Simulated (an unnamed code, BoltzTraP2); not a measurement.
## Ca2Ge: deformation potentials from strained cells

What does a small strain do to the gap and valleys of Ca2Ge? The cell was relaxed beforehand at this level; its volume lies 7.1 % under that of the starting entry.

Program: the unnamed code. Level of theory: DFT LDA, scalar-relativistic, plane waves, PAW. Results are calculated unless marked as measured.

## Step 1: Starting point

It takes space group Fm-3m (No. 225, cubic). The conventional cell has a = 7.013 Å, b = 7.013 Å, c = 7.013 Å, α = 90.00°, β = 90.00°, γ = 90.00°. Nearest to Ca lie 4 Ge at 3.04 Å. Nearest to Ge lie 8 Ca at 3.04 Å. Farther neighbours are not listed.

## Step 2: Tighter thresholds

The runs that follow take small differences, which need a base closer to rest than an ordinary relaxation gives.

input.yaml reads:

```yaml
crystal:
  lattice:
    - [0.0, 3.5063145891, 3.5063145891]
    - [3.5063145891, 0.0, 3.5063145891]
    - [3.5063145891, 3.5063145891, 0.0]
  atoms:
    - { symbol: Ca, position: [0.75, 0.75, 0.75] }
    - { symbol: Ca, position: [0.25, 0.25, 0.25] }
    - { symbol: Ge, position: [0.0, 0.0, 0.0] }
kpoints:
  mp_grid: { grid: [8, 8, 8] }
hamiltonian:
  xc: lda
scf:
  occupations: { method: fixed }
output:
  forces: true
  stress: true
  eigenvalues: true
relax:
  adjacent_minimum: "off"
  f_tol: 0.001
  max_steps: 60
  cell: { stress_tol: 0.01 }
```

Run with:

```
$ dft run input.yaml --threads 2 --pin off --max-ram 5120MiB --backend cpu --events-out ev --progress --plain --runs-dir out
```

Numbers of over 12 decimals in the logs are rounded to 6 here.

Output:

```text
Engine: dft, aarch64-unknown-linux-gnu
Pseudopotentials: kind: paw
Pseudopotential: Ca, paw, valence charge 10, recommended cutoff 420 eV (normal), Ca.paw
Pseudopotential: Ge, paw, valence charge 14, recommended cutoff 420 eV (normal), Ge.paw
Functional definition: SPW92
  exchange = slater_x
  correlation = pw_c
Crystal: 3 atoms, lattice volume = 86.215 Å³
Basis set: ecut = 420 eV, 1687 PW (Γ)
[...]
F+E_penalty+E_count = -7762.90638390 eV   max|allowed force component| = 2.776e-17 eV/Å   (the final SCF, on the basis selected at the relaxed cell)
  cell:  # Å, volume = 86.2150 Å³
    - [0.0, 3.5063145891, 3.5063145891]
    - [3.5063145891, 0.0, 3.5063145891]
    - [3.5063145891, 3.5063145891, 0.0]
  atoms:
    - { symbol: Ca, position: [0.75, 0.75, 0.75] }
    - { symbol: Ca, position: [0.25, 0.25, 0.25] }
    - { symbol: Ge, position: [0.0, 0.0, 0.0] }
[key lines of the parts left out:]
SCF converged after 5 iterations
Free energy (F): -7762.906384 eV
Fermi energy:    6.215795 eV
P = ⅓ Tr σ = -0.0079 GPa (-0.079 kbar)
```

Elapsed: 2.7 s, on 2 threads of Arm Neoverse V2, shared host; peak memory 0.36 GiB; 5.3 s of CPU time.

Little changed from the start: no atom moved by 0.005 Å and no cell edge by 0.1 %.

Numbers from this step:

| Quantity | Value |
| --- | --- |
| free energy | -7762.9064 eV |
| pressure | -0.007859 GPa |
| energy per atom | -2587.6355 eV |
| volume per atom | 28.74 Å³ |
| VBM k | 0, -0.5, -0.5 |
| CBM k | 0, -0.5, -0.5 |
| gap on the ground-state mesh | 0.4502 eV |
| direct gap on the ground-state mesh | 0.4502 eV |

## Step 3: Curvature at the band edges

Central differences along 13 directions give the curvature at each extremum. Two step lengths are used, which the caption names.

input.yaml, the sections that differ from step 2:

```yaml
scf:
  occupations: { method: gaussian, width: 0.01 }
  n_extra_bands: 9
output:
  eigenvalues: true
  eigenstates:
    kpoints:
      - [0.0, -0.5, -0.5]
      - [0.0, -0.495535622, -0.495535622]
      - [0.004464378, -0.5, -0.495535622]
      - [0.004464378, -0.495535622, -0.5]
      - [0.003156792, -0.496843208, -0.493686416]
      - [-0.003156792, -0.496843208, -0.5]
      - [0.003156792, -0.493686416, -0.496843208]
      - [-0.003156792, -0.5, -0.496843208]
      [... 151 more points cut here ...]
checkpoint:
  read: start.run
  write: ck
  compress: false
  write_wavefunctions: false
  write_every: 100000
# crystal, kpoints, hamiltonian: as in step 2
# relax: removed
```

Output:

```text
[...]
Crystal: 3 atoms, lattice volume = 86.215 Å³
Basis set: ecut = 420 eV, 1687 PW (Γ)
Bands: 26, of which v1, the nominal top of the filled ones, is band 17 counted from 1 (16 counted from 0)
Symmetry: 48 space group operations
[...]
k-points: 29 of 512
[...]
--- Band table (eV; the first three rows and the last of 29) ---
  k-point 0: bands = [... 13 lower, -1.2823, 5.6834, 5.6834, 5.6834, 7.6211, 7.9865, 7.9865, 11.4179, ... 5 higher]
  k-point 1: bands = [... 13 lower, -1.1993, 5.2867, 5.7382, 5.7382, 8.0375, 8.0375, 8.2404, 10.7958, ... 5 higher]
  k-point 2: bands = [... 13 lower, -0.9879, 4.7075, 5.8749, 5.8749, 8.2009, 8.2009, 9.1813, 10.1198, ... 5 higher]
  k-point 28: bands = [... 13 lower, -0.4671, 4.9134, 4.9134, 5.8856, 7.2551, 8.7890, 8.7890, 9.6836, ... 5 higher]
[key lines of the parts left out:]
SCF converged after 2 iterations
Free energy (F): -7762.906384 eV
Fermi energy:    6.440979 eV
```

It took 5.6 s on 2 threads; peak memory 0.41 GiB; 11 s of CPU time.

Numbers from this step:

| Property | Result |
| --- | --- |
| gap | 0.4502 eV |
| least direct gap at the extrema | 0.4502 eV |

Principal masses from central differences at 0.008 and 0.03 1/Å; none where several bands meet, where no mass tensor could be fitted or where the gap at the point is too small for a parabola. Band extrema:

```tsv
band	point	k1	k2	k3	valleys in the zone	degeneracy	E - E_VBM (eV)	direct gap there (eV)	m1 (m_e)	m2 (m_e)	m3 (m_e)	DOS mass of one valley (m_e)	conductivity mass (m_e)	non-parabolicity (1/eV)
conduction	X	0	-0.5	-0.5	3	1	0.4502	0.4502	0.341	0.341	0.497	0.387	0.381	-
conduction	Γ	0	0	0	1	1	1.405	1.938	0.184	0.184	0.184	0.184	0.184	-
valence	X	0	-0.5	-0.5	3	2	0	0.4502	-	-	-	-	-	-
```

The refined gap is 0.450 eV, within a few meV of the value on the ground-state mesh.

## Step 4: Strained cell: uniform, +0.5 %

Uniform scaling of the cell gives the volume potentials and the stiffness against it.

The cell differs from the one that the last finished run ended in (a 4.959 → 4.983 Å, b 4.959 → 4.983 Å, c 4.959 → 4.983 Å).

input.yaml reads:

```yaml
crystal:
  lattice:
    - [0.0, 3.523846162, 3.523846162]
    - [3.523846162, 0.0, 3.523846162]
    - [3.523846162, 3.523846162, 0.0]
  atoms:
    - { symbol: Ca, position: [0.75, 0.75, 0.75] }
    - { symbol: Ca, position: [0.25, 0.25, 0.25] }
    - { symbol: Ge, position: [0.0, 0.0, 0.0] }
kpoints:
  mp_grid: { grid: [8, 8, 8] }
hamiltonian:
  xc: lda
scf:
  occupations: { method: gaussian, width: 0.01 }
  n_extra_bands: 7
output:
  forces: true
  stress: true
  eigenvalues: true
  eigenstates:
    kpoints:
      - [0.0, 0.5, 0.5]
      - [0.5, 0.0, 0.5]
      - [0.5, 0.5, 0.0]
      - [0.0, 0.5, 0.5]
      - [0.5, 0.0, 0.5]
      - [0.5, 0.5, 0.0]
  write_potential: true
  volumetric_format: npy
```

Output:

```text
[...]
Crystal: 3 atoms, lattice volume = 87.515 Å³
Basis set: ecut = 420 eV, 1687 PW (Γ)
Bands: 24, of which v1, the nominal top of the filled ones, is band 17 counted from 1 (16 counted from 0)
Symmetry: 48 space group operations
[...]
k-points: 29 of 512
[...]
k-point 0: bands = [... 13 lower, -1.3846, 5.5720, 5.5720, 5.5720, 7.4320, 7.8563, 7.8563, 11.2252, ... 3 higher]
  k-point 1: bands = [... 13 lower, -1.3037, 5.1695, 5.6249, 5.6249, 7.9059, 7.9059, 8.0517, 10.6116, ... 3 higher]
  k-point 2: bands = [... 13 lower, -1.0976, 4.5878, 5.7565, 5.7565, 8.0651, 8.0651, 8.9849, 9.9444, ... 3 higher]
  k-point 28: bands = [... 13 lower, -0.5898, 4.7857, 4.7857, 5.7480, 7.1335, 8.6386, 8.6386, 9.5233, ... 3 higher]
[key lines of the parts left out:]
SCF converged after 6 iterations
Free energy (F): -7762.903881 eV
Fermi energy:    6.310373 eV
P = ⅓ Tr σ = -0.6020 GPa (-6.020 kbar)
```

Run time: 1.9 s. Hardware: 2 threads; peak memory 0.35 GiB.

From the run's Fermi level; bands 1 to 17 are filled. Levels at the listed points:

```tsv
k1	k2	k3	band 15 (eV)	band 16 (eV)	band 17 (eV)	band 18 (eV)	band 19 (eV)	band 20 (eV)
0	0.5	0.5	-2.316	-0.236	-0.236	0.2358	1.454	2.227
0.5	0	0.5	-2.316	-0.236	-0.236	0.2358	1.454	2.227
0.5	0.5	0	-2.316	-0.236	-0.236	0.2358	1.454	2.227
0	0.5	0.5	-2.316	-0.236	-0.236	0.2358	1.454	2.227
0.5	0	0.5	-2.316	-0.236	-0.236	0.2358	1.454	2.227
0.5	0.5	0	-2.316	-0.236	-0.236	0.2358	1.454	2.227
```

The pressure is -0.60 GPa.

The run ends at a pressure of -0.60 GPa.

## Step 5: Strained cell: uniform, -0.5 %

The same strain reversed: the difference of the two runs gives the linear term.

The cell differs from the one that the last finished run ended in (a 4.983 → 4.934 Å, b 4.983 → 4.934 Å, c 4.983 → 4.934 Å).

Changes to input.yaml since step 4:

```diff
@@ -2,5 +2,5 @@
   lattice:
-    - [0.0, 3.523846162, 3.523846162]
-    - [3.523846162, 0.0, 3.523846162]
-    - [3.523846162, 3.523846162, 0.0]
+    - [0.0, 3.4887830162, 3.4887830162]
+    - [3.4887830162, 0.0, 3.4887830162]
+    - [3.4887830162, 3.4887830162, 0.0]
   atoms:
```

Output:

```text
[...]
Crystal: 3 atoms, lattice volume = 84.928 Å³
Basis set: ecut = 420 eV, 1639 PW (Γ)
Bands: 24, of which v1, the nominal top of the filled ones, is band 17 counted from 1 (16 counted from 0)
Symmetry: 48 space group operations
[...]
k-points: 29 of 512
[...]
k-point 0: bands = [... 13 lower, -1.1780, 5.7968, 5.7968, 5.7968, 7.8135, 8.1188, 8.1188, 11.6137, ... 3 higher]
  k-point 1: bands = [... 13 lower, -1.0928, 5.4060, 5.8536, 5.8536, 8.1713, 8.1713, 8.4327, 10.9832, ... 3 higher]
  k-point 2: bands = [... 13 lower, -0.8758, 4.8294, 5.9956, 5.9956, 8.3389, 8.3389, 9.3808, 10.2989, ... 3 higher]
  k-point 28: bands = [... 13 lower, -0.3418, 5.0439, 5.0439, 6.0263, 7.3788, 8.9419, 8.9419, 9.8467, ... 3 higher]
[key lines of the parts left out:]
SCF converged after 6 iterations
Free energy (F): -7762.903936 eV
Fermi energy:    6.574333 eV
P = ⅓ Tr σ = 0.6262 GPa (6.262 kbar)
```

Wall time 1.9 s (2 threads); peak memory 0.35 GiB; 3.6 s of CPU time.

From the run's Fermi level; bands 1 to 17 are filled. Levels at the listed points:

```tsv
k1	k2	k3	band 15 (eV)	band 16 (eV)	band 17 (eV)	band 18 (eV)	band 19 (eV)	band 20 (eV)
0	0.5	0.5	-2.344	-0.2139	-0.2139	0.2138	1.495	2.248
0.5	0	0.5	-2.344	-0.2139	-0.2139	0.2138	1.495	2.248
0.5	0.5	0	-2.344	-0.2139	-0.2139	0.2138	1.495	2.248
0	0.5	0.5	-2.344	-0.2139	-0.2139	0.2138	1.495	2.248
0.5	0	0.5	-2.344	-0.2139	-0.2139	0.2138	1.495	2.248
0.5	0.5	0	-2.344	-0.2139	-0.2139	0.2138	1.495	2.248
```

The pressure is 0.63 GPa.

The run ends at a pressure of 0.63 GPa.

## Step 6: Strained cell: along z, +0.5 %

A stretch along z lowers the symmetry: it can split degenerate edges and shift valleys on the z axis against those on x and y.

The cell differs from the one that the last finished run ended in (a 4.934 → 4.971 Å, b 4.934 → 4.971 Å, c 4.934 → 4.959 Å).

Changes to input.yaml since step 5:

```diff
@@ -2,5 +2,5 @@
   lattice:
-    - [0.0, 3.4887830162, 3.4887830162]
-    - [3.4887830162, 0.0, 3.4887830162]
-    - [3.4887830162, 3.4887830162, 0.0]
+    - [0.0, 3.5063145891, 3.523846162]
+    - [3.5063145891, 0.0, 3.523846162]
+    - [3.5063145891, 3.5063145891, 0.0]
   atoms:
```

Output:

```text
[...]
Crystal: 3 atoms, lattice volume = 86.646 Å³
Basis set: ecut = 420 eV, 1687 PW (Γ)
Bands: 24, of which v1, the nominal top of the filled ones, is band 17 counted from 1 (16 counted from 0)
Symmetry: 16 space group operations
[...]
k-points: 59 of 512
[...]
k-point 0: bands = [... 13 lower, -1.3166, 5.6348, 5.6518, 5.6518, 7.5571, 7.9418, 7.9446, 11.3479, ... 3 higher]
  k-point 1: bands = [... 13 lower, -1.2343, 5.2475, 5.6942, 5.7066, 7.9896, 7.9956, 8.1788, 10.7335, ... 3 higher]
  k-point 2: bands = [... 13 lower, -1.0246, 4.6674, 5.8275, 5.8431, 8.1514, 8.1590, 9.1159, 10.0606, ... 3 higher]
  k-point 58: bands = [... 13 lower, -0.5122, 4.0574, 6.1824, 6.1824, 6.6179, 7.8863, 8.6187, 10.1226, ... 3 higher]
[key lines of the parts left out:]
SCF converged after 6 iterations
Free energy (F): -7762.905775 eV
Fermi energy:    6.400241 eV
P = ⅓ Tr σ = -0.2101 GPa (-2.101 kbar)
```

Elapsed: 3.4 s, on 2 threads; peak memory 0.38 GiB.

From the run's Fermi level; bands 1 to 17 are filled. Levels at the listed points:

```tsv
k1	k2	k3	band 15 (eV)	band 16 (eV)	band 17 (eV)	band 18 (eV)	band 19 (eV)	band 20 (eV)
0	0.5	0.5	-2.321	-0.2427	-0.235	0.2297	1.454	2.237
0.5	0	0.5	-2.321	-0.2427	-0.235	0.2297	1.454	2.237
0.5	0.5	0	-2.343	-0.2178	-0.2178	0.2177	1.486	2.219
0	0.5	0.5	-2.321	-0.2427	-0.235	0.2297	1.454	2.237
0.5	0	0.5	-2.321	-0.2427	-0.235	0.2297	1.454	2.237
0.5	0.5	0	-2.343	-0.2178	-0.2178	0.2177	1.486	2.219
```

At this level the gap is 0.44 eV on the k-mesh of the self-consistent run, which can miss the band edges.

## Step 7: Strained cell: along z, -0.5 %

The same strain reversed: the difference of the two runs gives the linear term.

The cell differs from the one that the last finished run ended in (a 4.971 → 4.946 Å, b 4.971 → 4.946 Å, γ 59.8 → 60.2°).

Changes to input.yaml since step 6:

```diff
@@ -2,4 +2,4 @@
   lattice:
-    - [0.0, 3.5063145891, 3.523846162]
-    - [3.5063145891, 0.0, 3.523846162]
+    - [0.0, 3.5063145891, 3.4887830162]
+    - [3.5063145891, 0.0, 3.4887830162]
     - [3.5063145891, 3.5063145891, 0.0]
```

Output:

```text
[...]
Crystal: 3 atoms, lattice volume = 85.784 Å³
Basis set: ecut = 420 eV, 1687 PW (Γ)
Bands: 24, of which v1, the nominal top of the filled ones, is band 17 counted from 1 (16 counted from 0)
Symmetry: 16 space group operations
[...]
k-points: 59 of 512
[...]
k-point 0: bands = [... 13 lower, -1.2477, 5.7154, 5.7154, 5.7325, 7.6842, 8.0285, 8.0329, 11.4715, ... 3 higher]
  k-point 1: bands = [... 13 lower, -1.1640, 5.3263, 5.7703, 5.7829, 8.0795, 8.0828, 8.3056, 10.8574, ... 3 higher]
  k-point 2: bands = [... 13 lower, -0.9507, 4.7480, 5.9071, 5.9228, 8.2429, 8.2501, 9.2479, 10.1788, ... 3 higher]
  k-point 58: bands = [... 13 lower, -0.4254, 4.1656, 6.2497, 6.2497, 6.7148, 7.9456, 8.7395, 10.1911, ... 3 higher]
[key lines of the parts left out:]
SCF converged after 6 iterations
Free energy (F): -7762.905813 eV
Fermi energy:    6.488519 eV
P = ⅓ Tr σ = 0.1991 GPa (1.991 kbar)
```

Wall time 3.2 s (2 threads); peak memory 0.38 GiB.

From the run's Fermi level; bands 1 to 17 are filled. Levels at the listed points:

```tsv
k1	k2	k3	band 15 (eV)	band 16 (eV)	band 17 (eV)	band 18 (eV)	band 19 (eV)	band 20 (eV)
0	0.5	0.5	-2.345	-0.2215	-0.2139	0.2139	1.489	2.231
0.5	0	0.5	-2.345	-0.2215	-0.2139	0.2139	1.489	2.231
0.5	0.5	0	-2.323	-0.2389	-0.2389	0.2262	1.457	2.251
0	0.5	0.5	-2.345	-0.2215	-0.2139	0.2139	1.489	2.231
0.5	0	0.5	-2.345	-0.2215	-0.2139	0.2139	1.489	2.231
0.5	0.5	0	-2.323	-0.2389	-0.2389	0.2262	1.457	2.251
```

The run ends at a pressure of 0.20 GPa.

(Continued in part 2 of 2.)

[Launcher and loader lines and one remark on files are left out of these logs.]

[Logs are printed without paths, hosts, clocks, repeated set-up lines and the standing remarks that a program may print on its own settings, such as how far it seeks lower states.]

[Hosts, paths, dates, database ids (printed as entryN), source tags and the programs' standing remarks are cut or masked in the printed files.]
